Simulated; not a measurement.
## Sc_Mg (−1) in a 54-atom cell of MgO (Fm-3m)

How does the lattice of MgO (Fm-3m) respond to Sc_Mg at charge −1, and which states lie at the filling edge? The model is a cell of 54 host atoms with 1 Mg taken out and 1 Sc put in.

Calculated with an electronic-structure code; plane-wave PAW DFT, r2SCAN; relaxation and single points of a defect supercell at fixed charge in a uniform background.

## Step 1: Starting point

The cell holds 54 atoms: 26 Mg, 27 O and 1 Sc. Cell: a = 8.925 Å, b = 8.925 Å, c = 8.925 Å, α = 60.0°, β = 60.0°, γ = 60.0°. It derives from MgO (space group Fm-3m). Nearest the centre at fractional (0.667, 0.667, 0.333): Sc51 at 0.00 Å, O28 at 2.10 Å, O44 at 2.10 Å, O32 at 2.10 Å, O34 at 2.10 Å, O46 at 2.10 Å, O50 at 2.10 Å, Mg9 at 2.98 Å. The cell carries charge −1.

Screening for the image-charge correction: ε∞ = 3.24, ε0 = 10.37, from a response run on this crystal (DFPT, PBEsol) at that run's own cell.

The cell's shortest repeat is 8.9 Å.

## Step 2: Geometry, r2SCAN

Random displacements of about 0.05 Å break the site symmetry at the start, so that the relaxation can reach a distorted minimum if there is one. Forces are taken at one point at (¼, ¼, ¼). The cell holds 1 electron more than the neutral one, with a uniform background that keeps it neutral on the whole.

Contents of qm1.relax/input.yaml:

```yaml
crystal:
  lattice:
    - [0.0, 6.31124291, 6.31124291]
    - [6.31124291, 0.0, 6.31124291]
    - [6.31124291, 6.31124291, 0.0]
  atoms:
    - { symbol: Mg, position: [0.0, 0.0, 0.0] }
    - { symbol: O, position: [0.16666667, 0.16666667, 0.16666667] }
    - { symbol: Mg, position: [0.0, 0.0, 0.33333333] }
    - { symbol: O, position: [0.16666667, 0.16666667, 0.5] }
    - { symbol: Mg, position: [0.0, 0.0, 0.66666667] }
    - { symbol: O, position: [0.16666667, 0.16666667, 0.83333333] }
    - { symbol: Mg, position: [0.0, 0.33333333, 0.0] }
    - { symbol: O, position: [0.16666667, 0.5, 0.16666667] }
    - { symbol: Mg, position: [0.0, 0.33333333, 0.33333333] }
    - { symbol: O, position: [0.16666667, 0.5, 0.5] }
    - { symbol: Mg, position: [0.0, 0.33333333, 0.66666667] }
    - { symbol: O, position: [0.16666667, 0.5, 0.83333333] }
    - { symbol: Mg, position: [0.0, 0.66666667, 0.0] }
    - { symbol: O, position: [0.16666667, 0.83333333, 0.16666667] }
    - { symbol: Mg, position: [0.0, 0.66666667, 0.33333333] }
    - { symbol: O, position: [0.16666667, 0.83333333, 0.5] }
    - { symbol: Mg, position: [0.0, 0.66666667, 0.66666667] }
    - { symbol: O, position: [0.16666667, 0.83333333, 0.83333333] }
    - { symbol: Mg, position: [0.33333333, 0.0, 0.0] }
    - { symbol: O, position: [0.5, 0.16666667, 0.16666667] }
    - { symbol: Mg, position: [0.33333333, 0.0, 0.33333333] }
    - { symbol: O, position: [0.5, 0.16666667, 0.5] }
    - { symbol: Mg, position: [0.33333333, 0.0, 0.66666667] }
    - { symbol: O, position: [0.5, 0.16666667, 0.83333333] }
    - { symbol: Mg, position: [0.33333333, 0.33333333, 0.0] }
    - { symbol: O, position: [0.5, 0.5, 0.16666667] }
    - { symbol: Mg, position: [0.33333333, 0.33333333, 0.33333333] }
    - { symbol: O, position: [0.5, 0.5, 0.5] }
    - { symbol: Mg, position: [0.33333333, 0.33333333, 0.66666667] }
    - { symbol: O, position: [0.5, 0.5, 0.83333333] }
    - { symbol: Mg, position: [0.33333333, 0.66666667, 0.0] }
    - { symbol: O, position: [0.5, 0.83333333, 0.16666667] }
    - { symbol: Mg, position: [0.33333333, 0.66666667, 0.33333333] }
    - { symbol: O, position: [0.5, 0.83333333, 0.5] }
    - { symbol: Mg, position: [0.33333333, 0.66666667, 0.66666667] }
    - { symbol: O, position: [0.5, 0.83333333, 0.83333333] }
    - { symbol: Mg, position: [0.66666667, 0.0, 0.0] }
    - { symbol: O, position: [0.83333333, 0.16666667, 0.16666667] }
    - { symbol: Mg, position: [0.66666667, 0.0, 0.33333333] }
    - { symbol: O, position: [0.83333333, 0.16666667, 0.5] }
    - { symbol: Mg, position: [0.66666667, 0.0, 0.66666667] }
    - { symbol: O, position: [0.83333333, 0.16666667, 0.83333333] }
    - { symbol: Mg, position: [0.66666667, 0.33333333, 0.0] }
    - { symbol: O, position: [0.83333333, 0.5, 0.16666667] }
    - { symbol: Mg, position: [0.66666667, 0.33333333, 0.33333333] }
    - { symbol: O, position: [0.83333333, 0.5, 0.5] }
    - { symbol: Mg, position: [0.66666667, 0.33333333, 0.66666667] }
    - { symbol: O, position: [0.83333333, 0.5, 0.83333333] }
    - { symbol: Mg, position: [0.66666667, 0.66666667, 0.0] }
    - { symbol: O, position: [0.83333333, 0.83333333, 0.16666667] }
    - { symbol: Sc, position: [0.66666667, 0.66666667, 0.33333333] }
    - { symbol: O, position: [0.83333333, 0.83333333, 0.5] }
    - { symbol: Mg, position: [0.66666667, 0.66666667, 0.66666667] }
    - { symbol: O, position: [0.83333333, 0.83333333, 0.83333333] }
  host:
    repeats: [3, 3, 3]
    atoms:
      - { symbol: Mg, position: [0.0, 0.0, 0.0] }
      - { symbol: O, position: [0.5, 0.5, 0.5] }
total_charge: -1
basis:
  ecutwfc: 500
  xc_grid: 2
hamiltonian:
  xc: r2scan
  pseudopotentials: { kind: paw, paw: { folder: soft_1 } }
kpoints:
  mp_grid: { grid: [1, 1, 1], shift: [0.25, 0.25, 0.25] }
scf:
  occupations: { method: fixed }
  max_iter: 60
output:
  forces: true
  charged_corrections:
    epsilon: 3.24
    static_epsilon: 10.37
    defect_position: [0.666667, 0.666667, 0.333333]
relax:
  f_tol: 0.02
  max_steps: 80
  random_displacement: { amplitude: 0.05, seed: 3508 }
checkpoint:
  write: "../qm1.relax.run"
  compress: false
  write_wavefunctions: true
  write_every: 100000
```

Started as:

```console
dft run input.yaml --threads 4 --pin off --max-ram 7536MiB --backend cpu --events-out ev --progress --plain --runs-dir out
```

Numbers of over 12 decimals in the logs are rounded to 6 here.

The program printed:

```text
[... repeated set-up lines and file paths are left out, and long positions are rounded to six places ...]
Engine: dft, aarch64-unknown-linux-gnu
Pseudopotentials: kind: paw
Pseudopotential: Mg, paw, valence charge 10, recommended cutoff 500 eV (meta_gga), soft_1/Mg.paw
Pseudopotential: O, paw, valence charge 6, recommended cutoff 500 eV (meta_gga), soft_1/O.paw
Pseudopotential: Sc, paw, valence charge 11, recommended cutoff 500 eV (meta_gga), soft_1/Sc.paw
Functional definition: r2SCAN
  parameter k0 = 0.174
  parameter k1 = 0.065
  parameter a1 = 4.9479
  exchange = r2scan_x(k0 = k0, k1 = k1, a1 = a1)
  correlation = r2scan_c
Crystal: 54 atoms, lattice volume = 502.776 Å³
Basis set: ecut = 500 eV, 12675 PW (Γ), exchange–correlation on 144×144×144 points (8 copies of the dense FFT grid, shifted against one another)
Bands: 271, of which v1, the nominal top of the filled ones, is band 217 counted from 1 (216 counted from 0)
Symmetry: 1 space group operations
k-points: 1
Non-local potential: Mg, projectors of the file, l = 0: 3, l = 1: 2, l = 2: 1
Non-local potential: O, projectors of the file, l = 0: 2, l = 1: 2, l = 2: 1
Non-local potential: Sc, projectors of the file, l = 0: 3, l = 1: 2, l = 2: 3, l = 3: 1
PAW form: soft (Blöchl's): semilocal exchange-correlation on the pseudo side does not see the compensation charge
PAW frozen core: Mg, regenerated for the run's functional (the file was generated under x = pbe(κ = 0.804, μ = 0.219515), c = pbe(β = 0.066725))
PAW frozen core: O, regenerated for the run's functional (the file was generated under x = pbe(κ = 0.804, μ = 0.219515), c = pbe(β = 0.066725))
PAW frozen core: Sc, regenerated for the run's functional (the file was generated under x = pbe(κ = 0.804, μ = 0.219515), c = pbe(β = 0.066725))
PAW one-centre angular grid: Mg, 302 points (default); XC on 224 Gauss nodes
PAW one-centre angular grid: O, 302 points (default); XC on 160 Gauss nodes
PAW one-centre angular grid: Sc, 590 points (default); XC on 224 Gauss nodes
Initial density: superposition of atomic densities (chi_scale 0.1, normalization cell, long waves kept (reshape's long-wave potential 0.04 eV rms))
Initial wavefunctions: pseudopotential atomic-orbital guess
Functional: x = r2scan, c = r2scan; τ floored in thin density (d = 2e-4 eV/Å³)
SCF iter   1: F=—  HF=-67641.550524 eV  |F-HF|=—  |Δ(HF+E_count)|=         —  Δρ=8.49e-2  dr2=3.31e1  dr2_τ=2.25e0  ethr=3.10e-3  ⟨swp⟩=5.0  Hψ=764  notcnv=0  defer=51
preconditioner: auto → Resta (q_TF=auto, 2.662 Å⁻¹)  ε∞=3.2  [insulator: Δε(μ)=0.053 eV  Ē_g=16.570 eV  n_scr=168 (ndim 8)  ℏωp=24.5 eV  f_vac=0.000  ε∞_Penn≈3.2]
SCF iter   2: F=—  HF=-67649.928137 eV  |F-HF|=—  |Δ(HF+E_count)|=    8.38e0  Δρ=4.50e-2  dr2=1.10e1  dr2_τ=7.54e-1  ethr=3.10e-3  ⟨swp⟩=6.0  Hψ=502  notcnv=0  defer=49
SCF iter   3: F=—  HF=-67650.222255 eV  |F-HF|=—  |Δ(HF+E_count)|=   2.94e-1  Δρ=2.62e-2  dr2=3.18e0  dr2_τ=1.21e-1  ethr=2.54e-3  ⟨swp⟩=3.0  Hψ=486  notcnv=0  defer=51
SCF iter   4: F=—  HF=-67653.457634 eV  |F-HF|=—  |Δ(HF+E_count)|=    3.24e0  Δρ=4.41e-2  dr2=1.96e1  dr2_τ=4.70e-1  ethr=7.33e-4  ⟨swp⟩=4.0  Hψ=709  notcnv=0  defer=52  recentre
SCF iter   5: F=—  HF=-67651.601135 eV  |F-HF|=—  |Δ(HF+E_count)|=    1.86e0  Δρ=1.31e-2  dr2=1.54e0  dr2_τ=3.40e-2  ethr=7.33e-4  ⟨swp⟩=4.0  Hψ=490  notcnv=0  defer=51
SCF iter   6: F=—  HF=-67651.495814 eV  |F-HF|=—  |Δ(HF+E_count)|=   1.05e-1  Δρ=1.05e-2  dr2=1.11e0  dr2_τ=2.28e-2  ethr=3.54e-4  ⟨swp⟩=2.0  Hψ=293  notcnv=0  defer=51
SCF iter   7: F=—  HF=-67651.335719 eV  |F-HF|=—  |Δ(HF+E_count)|=   1.60e-1  Δρ=6.89e-3  dr2=4.13e-1  dr2_τ=8.98e-3  ethr=2.55e-4  ⟨swp⟩=3.0  Hψ=338  notcnv=0  defer=52
SCF iter   8: F=—  HF=-67651.414138 eV  |F-HF|=—  |Δ(HF+E_count)|=   7.84e-2  Δρ=3.03e-2  dr2=9.52e0  dr2_τ=2.05e-1  ethr=9.51e-5  ⟨swp⟩=3.0  Hψ=417  notcnv=0  defer=52  recentre
SCF iter   9: F=—  HF=-67651.309718 eV  |F-HF|=—  |Δ(HF+E_count)|=   1.04e-1  Δρ=3.96e-3  dr2=9.27e-2  dr2_τ=2.27e-3  ethr=9.51e-5  ⟨swp⟩=2.0  Hψ=292  notcnv=0  defer=51
SCF iter  10: F=—  HF=-67651.321921 eV  |F-HF|=—  |Δ(HF+E_count)|=   1.22e-2  Δρ=5.44e-3  dr2=3.10e-1  dr2_τ=7.63e-3  ethr=2.14e-5  ⟨swp⟩=3.0  Hψ=269  notcnv=0  defer=52  recentre
SCF iter  11: F=—  HF=-67651.318486 eV  |F-HF|=—  |Δ(HF+E_count)|=   3.43e-3  Δρ=4.89e-3  dr2=2.42e-1  dr2_τ=5.61e-3  ethr=2.14e-5  ⟨swp⟩=2.0  Hψ=223  notcnv=0  defer=52
SCF iter  12: F=—  HF=-67651.319629 eV  |F-HF|=—  |Δ(HF+E_count)|=   1.14e-3  Δρ=4.98e-3  dr2=2.57e-1  dr2_τ=2.74e-3  ethr=2.14e-5  ⟨swp⟩=2.0  Hψ=222  notcnv=0  defer=51
SCF iter  13: F=—  HF=-67651.312501 eV  |F-HF|=—  |Δ(HF+E_count)|=   7.13e-3  Δρ=3.59e-3  dr2=1.19e-1  dr2_τ=1.69e-3  ethr=2.14e-5  ⟨swp⟩=2.0  Hψ=223  notcnv=0  defer=51
SCF iter  14: F=—  HF=-67651.310135 eV  |F-HF|=—  |Δ(HF+E_count)|=   2.37e-3  Δρ=2.57e-3  dr2=5.22e-2  dr2_τ=1.05e-3  ethr=2.14e-5  ⟨swp⟩=2.0  Hψ=223  notcnv=0  defer=50
SCF iter  15: F=—  HF=-67651.309875 eV  |F-HF|=—  |Δ(HF+E_count)|=   2.60e-4  Δρ=2.44e-3  dr2=4.78e-2  dr2_τ=1.10e-3  ethr=1.20e-5  ⟨swp⟩=1.0  Hψ=221  notcnv=0  defer=50
SCF iter  16: F=—  HF=-67651.309721 eV  |F-HF|=—  |Δ(HF+E_count)|=   1.54e-4  Δρ=2.26e-3  dr2=3.55e-2  dr2_τ=7.84e-4  ethr=1.10e-5  ⟨swp⟩=2.0  Hψ=223  notcnv=0  defer=51
SCF iter  17: F=—  HF=-67651.310683 eV  |F-HF|=—  |Δ(HF+E_count)|=   9.62e-4  Δρ=2.92e-3  dr2=7.77e-2  dr2_τ=1.79e-3  ethr=8.17e-6  ⟨swp⟩=2.0  Hψ=223  notcnv=0  defer=51
SCF iter  18: F=—  HF=-67651.311545 eV  |F-HF|=—  |Δ(HF+E_count)|=   8.62e-4  Δρ=3.46e-3  dr2=1.20e-1  dr2_τ=2.63e-3  ethr=8.17e-6  ⟨swp⟩=2.0  Hψ=414  notcnv=0  defer=52
SCF iter  19: F=—  HF=-67651.310511 eV  |F-HF|=—  |Δ(HF+E_count)|=   1.03e-3  Δρ=4.40e-3  dr2=1.97e-1  dr2_τ=4.16e-3  ethr=8.17e-6  ⟨swp⟩=3.0  Hψ=337  notcnv=0  defer=52
SCF iter  20: F=—  HF=-67651.308144 eV  |F-HF|=—  |Δ(HF+E_count)|=   2.37e-3  Δρ=5.49e-4  dr2=2.87e-3  dr2_τ=2.01e-4  ethr=8.17e-6  ⟨swp⟩=2.0  Hψ=223  notcnv=0  defer=52
SCF iter  21: F=—  HF=-67651.308988 eV  |F-HF|=—  |Δ(HF+E_count)|=   8.44e-4  Δρ=3.97e-4  dr2=1.38e-3  dr2_τ=5.95e-5  ethr=6.62e-7  ⟨swp⟩=2.0  Hψ=272  notcnv=0  defer=50
SCF iter  22: F=—  HF=-67651.308989 eV  |F-HF|=—  |Δ(HF+E_count)|=   1.07e-6  Δρ=2.86e-4  dr2=7.76e-4  dr2_τ=4.72e-6  ethr=3.19e-7  ⟨swp⟩=1.0  Hψ=221  notcnv=0  defer=51
SCF iter  23: F=—  HF=-67651.308985 eV  |F-HF|=—  |Δ(HF+E_count)|=   4.00e-6  Δρ=2.37e-4  dr2=5.44e-4  dr2_τ=1.98e-5  ethr=1.79e-7  ⟨swp⟩=1.0  Hψ=221  notcnv=0  defer=51
SCF iter  24: F=—  HF=-67651.308985 eV  |F-HF|=—  |Δ(HF+E_count)|=   3.11e-7  Δρ=2.27e-4  dr2=4.94e-4  dr2_τ=3.31e-6  ethr=1.25e-7  ⟨swp⟩=1.0  Hψ=221  notcnv=0  defer=51
[...]
relax step   7: F+E_penalty+E_count = -67652.17389869 eV  Δ(F+E_penalty+E_count) = -1.440e-3 eV  max|allowed force component| = 3.055e-2 eV/Å  Δτ_max = 0.0064 Å  (9 SCF iters, accepted)
relax step   8: F+E_penalty+E_count = -67652.16783388 eV  Δ(F+E_penalty+E_count) = +6.065e-3 eV  max|allowed force component| = 9.361e-2 eV/Å  Δτ_max = 0.0266 Å  (14 SCF iters, rejected (line search))
SCF iter   1: F=—  HF=-67652.203358 eV  |F-HF|=—  |Δ(HF+E_count)|=         —  Δρ=1.20e-2  dr2=1.54e0  dr2_τ=9.26e-2  ethr=6.31e-4  ⟨swp⟩=4.0  Hψ=375  notcnv=0  defer=51
SCF iter   2: F=—  HF=-67652.680555 eV  |F-HF|=—  |Δ(HF+E_count)|=   4.77e-1  Δρ=1.53e-2  dr2=2.59e0  dr2_τ=1.13e-1  ethr=3.54e-4  ⟨swp⟩=3.0  Hψ=487  notcnv=0  defer=51
SCF iter   3: F=—  HF=-67652.375226 eV  |F-HF|=—  |Δ(HF+E_count)|=   3.05e-1  Δρ=1.17e-2  dr2=1.52e0  dr2_τ=2.02e-2  ethr=3.54e-4  ⟨swp⟩=2.0  Hψ=336  notcnv=0  defer=51
SCF iter   4: F=—  HF=-67652.178544 eV  |F-HF|=—  |Δ(HF+E_count)|=   1.97e-1  Δρ=4.55e-3  dr2=2.26e-1  dr2_τ=4.73e-3  ethr=3.51e-4  ⟨swp⟩=3.0  Hψ=418  notcnv=0  defer=51
SCF iter   5: F=—  HF=-67652.173853 eV  |F-HF|=—  |Δ(HF+E_count)|=   4.69e-3  Δρ=4.70e-4  dr2=1.46e-3  dr2_τ=8.24e-5  ethr=5.20e-5  ⟨swp⟩=2.0  Hψ=224  notcnv=0  defer=51
SCF iter   6: F=—  HF=-67652.177357 eV  |F-HF|=—  |Δ(HF+E_count)|=   3.50e-3  Δρ=3.72e-3  dr2=1.51e-1  dr2_τ=3.06e-3  ethr=3.37e-7  ⟨swp⟩=2.0  Hψ=415  notcnv=0  defer=51
SCF iter   7: F=—  HF=-67652.173966 eV  |F-HF|=—  |Δ(HF+E_count)|=   3.39e-3  Δρ=9.42e-5  dr2=8.21e-5  dr2_τ=4.51e-5  ethr=3.37e-7  ⟨swp⟩=2.0  Hψ=415  notcnv=0  defer=50
SCF iter   8: F=—  HF=-67652.174530 eV  |F-HF|=—  |Δ(HF+E_count)|=   5.64e-4  Δρ=2.32e-5  dr2=2.63e-6  dr2_τ=2.52e-7  ethr=1.89e-8  ⟨swp⟩=2.0  Hψ=481  notcnv=0  defer=50
SCF iter   9: F=—  HF=-67652.174531 eV  |F-HF|=—  |Δ(HF+E_count)|=   6.24e-7  Δρ=3.99e-5  dr2=1.63e-5  dr2_τ=3.99e-7  ethr=6.05e-10  ⟨swp⟩=2.0  Hψ=412  notcnv=0  defer=50
SCF iter  10: F=—  HF=-67652.174531 eV  |F-HF|=—  |Δ(HF+E_count)|=   2.29e-7  Δρ=2.49e-5  dr2=6.71e-6  dr2_τ=1.98e-7  ethr=6.05e-10  ⟨swp⟩=2.0  Hψ=412  notcnv=0  defer=50
SCF iter  11: F=—  HF=-67652.174531 eV  |F-HF|=—  |Δ(HF+E_count)|=   1.76e-7  Δρ=7.34e-6  dr2=5.62e-7  dr2_τ=3.56e-9  ethr=6.05e-10  ⟨swp⟩=1.0  Hψ=221  notcnv=0  defer=50
SCF iter  12: F=-67652.174531 eV  HF=-67652.174531 eV  |F-HF|=1.70e-8  |Δ(HF+E_count)|=  6.55e-10  Δρ=1.37e-6  dr2=2.03e-8  dr2_τ=2.37e-10  ethr=2.30e-11  ⟨swp⟩=2.0  Hψ=608  notcnv=0
SCF 9 converged in 12 iterations: F = -67652.174531 eV  dr2 = 2.03e-8
relax step   9: F+E_penalty+E_count = -67652.17453055 eV  Δ(F+E_penalty+E_count) = -6.319e-4 eV  max|allowed force component| = 9.524e-3 eV/Å  Δτ_max = 0.0079 Å  (12 SCF iters, accepted)
NSCF: frozen V_eff on 1 k-points
the band table was solved once a step of the walk had ended and its energy, with any forces and stress, was formed, with the checks that follow a solve (1124 applications of the Hamiltonian). They found nothing against the state; [...]
iter 1 solved again at ethr=4.44e-12 eV; its pass at ethr=3.10e-3 eV (dr2=1.93e-8 eV) is discarded
SCF iter   1: F=—  HF=-67652.174531 eV  |F-HF|=—  |Δ(HF+E_count)|=         —  Δρ=1.37e-6  dr2=2.03e-8  dr2_τ=2.38e-10  ethr=4.44e-12  ⟨swp⟩=1.0  Hψ=753  notcnv=0
SCF iter   2: F=—  HF=-67652.174531 eV  |F-HF|=—  |Δ(HF+E_count)|=   2.59e-8  Δρ=9.41e-6  dr2=9.71e-7  dr2_τ=2.35e-8  ethr=4.44e-12  ⟨swp⟩=3.0  Hψ=604  notcnv=0  recentre
SCF iter   3: F=-67652.174531 eV  HF=-67652.174531 eV  |F-HF|=1.03e-9  |Δ(HF+E_count)|=   2.55e-8  Δρ=4.22e-7  dr2=1.50e-9  dr2_τ=3.50e-11  ethr=4.44e-12  ⟨swp⟩=2.0  Hψ=689  notcnv=0
SCF 10 converged in 3 iterations: F = -67652.174531 eV  dr2 = 1.50e-9
NSCF: frozen V_eff on 1 k-points
the band table was solved once a step of the walk had ended and its energy, with any forces and stress, was formed, with the checks that follow a solve (791 applications of the Hamiltonian). They found nothing against the state; [...]
SCF converged after 3 iterations
Free energy (F): -67652.174531 eV
Harris-Foulkes:  -67652.174531 eV  (|F-HF|=1.03e-9)
Internal energy: -67652.174531 eV  (E = F + TS)
E sigma→0 (E₀):  -67652.174531 eV
Fermi energy:    13.986415 eV
--- Per-component energies (eV) ---
  E_band       = -8182.365789
  E_kinetic    = 6771.848866
  E_local      = -44832.951789  (includes V_loc(G=0)·N_el)
  E_nonlocal   = 6611.469563
  E_hartree    = 14929.246855
  E_xc         = -2736.697748
  E_vxc        = -3939.483762  (∫ρ·V_xc dr)
  E_paw        = -13362.942195  (= ΣΔE_a)
  E_vpaw       = -2903.186782  (= ΣTr[D̂ρ^β])
  E_aug_tail   = 0.007697  (compensation charges beyond the density's cutoff)
  E_vtau       = 251.436748  (kinetic-family band-sum trace: ∫τ·v_τ [+ j·A + Jᵃ·Aᵃ] dr)
  E_ewald      = -35030.373468
  E_core_change = -1.782311  (= ΣΔE_core)
  E_smearing   = -0.000000  (= −TS)
  E_closure    = 0.000000  (closes the sum)
  E_deformation_potential = -18.673263  (in the stress; not in F)
  Σ components = -67652.174531   (vs F -67652.174531, Δ=0.00e0)
--- Forces (eV/Å), atoms counted from 1 ---
  atom   1  Mg     0.00168847     0.00117423     0.00348130
  atom   2  O      0.00484544     0.00159176     0.00238183
  [... 25 atoms left out ...]
  atom  28  O      0.00224084     0.00591822    -0.00347430
  [... 3 atoms left out ...]
  atom  32  O      0.00369515    -0.00702406     0.00883833
  [... 1 atom left out ...]
  atom  34  O     -0.00209410     0.00021347    -0.00090713
  atom  35  Mg     0.00052297    -0.00179924     0.00165040
  [... 8 atoms left out ...]
  atom  44  O      0.00089056     0.00415720     0.00005010
  [... 1 atom left out ...]
  atom  46  O     -0.00180626     0.00959881    -0.00605384
  atom  47  Mg    -0.00130156    -0.00214606     0.00103184
  [... 2 atoms left out ...]
  atom  50  O     -0.00193074    -0.00665357     0.00410155
  atom  51  Sc     0.00687131    -0.00300957    -0.00385244
  [... 1 atom left out ...]
  atom  53  Mg    -0.00189414    -0.00184139     0.00034719
  [... 1 atom left out ...]
  max |Σ_I F_I| component: 1.58e-2 eV/Å
--- Charged-cell corrections in eV (Makov–Payne, q = -1.000 e, ε = 10.370) ---
  F (periodic)     = -67652.174531  (uncorrected; the corrections below are reported, never added to it)
  E_corr1          = +0.252188  (monopole, q²α_M/2εL)
  F Makov-Payne    = -67651.922343  (F + E_corr1; no measured alignment; for a localised charge, not one spread in a band: unchecked)
  no potential alignment in this run, which stands beside a crystal: run the host's input off dft write-host-input, and read the two finished runs by dft place-levels (neither reads a slab, a wire or a sheet, whose cell leaves a vacuum)
--- Band table (eV) ---
  k-point 0: bands = ["-67.0953", "-67.0937", "-67.0934", "-67.0929", [... 263 left out ...] "21.3188", "21.3269", "21.3295", "21.5205"]
--- Relaxed structure (9 steps of the walk, 6 accepted, 0 SCFs on fresh bases) ---
  F+E_penalty+E_count = -67652.17453055 eV   max|allowed force component| = 9.524e-3 eV/Å
  atoms:
    - { symbol: Mg, position: [0.001131, 0.001057, -0.001450] }
    - { symbol: O, position: [0.166873, 0.166730, 0.166402] }
    [... 25 atoms left out ...]
    - { symbol: O, position: [0.497867, 0.498079, 0.507085] }
    [... 3 atoms left out ...]
    - { symbol: O, position: [0.497995, 0.840465, 0.164584] }
    [... 1 atom left out ...]
    - { symbol: O, position: [0.493053, 0.835954, 0.502473] }
    - { symbol: Mg, position: [0.328984, 0.666928, 0.671352] }
    [... 8 atoms left out ...]
    - { symbol: O, position: [0.840874, 0.497942, 0.164225] }
    [... 1 atom left out ...]
    - { symbol: O, position: [0.835924, 0.493369, 0.502150] }
    - { symbol: Mg, position: [0.666932, 0.328990, 0.671347] }
    [... 2 atoms left out ...]
    - { symbol: O, position: [0.836097, 0.835770, 0.159639] }
    - { symbol: Sc, position: [0.667021, 0.666913, 0.333337] }
    [... 1 atom left out ...]
    - { symbol: Mg, position: [0.666884, 0.666941, 0.668806] }
    [... 1 atom left out ...]
```

The job ended after 2.9 min (4 threads of Arm Neoverse V1, shared host; peak memory 1.5 GiB; 11 min of CPU time).

The steps of the relaxation:

```tsv
step	energy less that of the first step (eV)	largest force component (eV/Å)
1	0.0000	1.0626
2	-0.5324	0.5686
3	-0.3627	1.0835
4	-0.8410	0.1568
5	-0.6808	0.4811
6	-0.8635	0.0457
7	-0.8649	0.0305
8	-0.8589	0.0936
9	-0.8656	0.0095
```

Relaxation steps 3, 5, 8 were tried and not accepted.

The atoms that moved most (Å, from the sites as typed, ahead of the random displacement, the mean shift of all atoms taken out):

```tsv
atom	dx	dy	dz	length
O34	0.030	-0.030	-0.031	0.053
O44	-0.030	0.030	0.031	0.053
O50	-0.031	-0.029	0.029	0.051
O28	0.031	0.029	-0.029	0.051
O46	-0.030	0.028	-0.029	0.050
O32	0.030	-0.028	0.029	0.050
Mg35	0.029	0.000	-0.029	0.042
Mg13	-0.030	0.000	0.029	0.041
```

The largest force component ends at 0.0095 eV/Å, within the tolerance of 0.02 eV/Å. The energy fell by 0.87 eV, counted from the randomly displaced start.

Neighbours of Sc51 at the end:

```tsv
atom	distance (Å)
O46	2.132
O32	2.132
O50	2.133
O28	2.134
O44	2.134
O34	2.135
Mg45	2.993
Mg39	2.993
Mg49	2.993
Mg53	2.994
Mg15	2.994
Mg33	2.994
Mg13	3.016
Mg9	3.016
Mg37	3.016
Mg47	3.017
```

(Part 1 of 2 ends here.)

[Logs are printed without paths, hosts, clocks, repeated set-up lines and the standing remarks that a program may print on its own settings, such as how far it seeks lower states.]

[Hosts, paths, dates, database ids (printed as entryN), source tags and the programs' standing remarks are cut or masked in the printed files.]

[A defect's name tells the site on which it was built; relaxed atoms can leave that site.]

[For some hosts the program warned that the k-mesh of the response run may be too coarse for force constants and the static dielectric constant; such warnings are not shown here.]
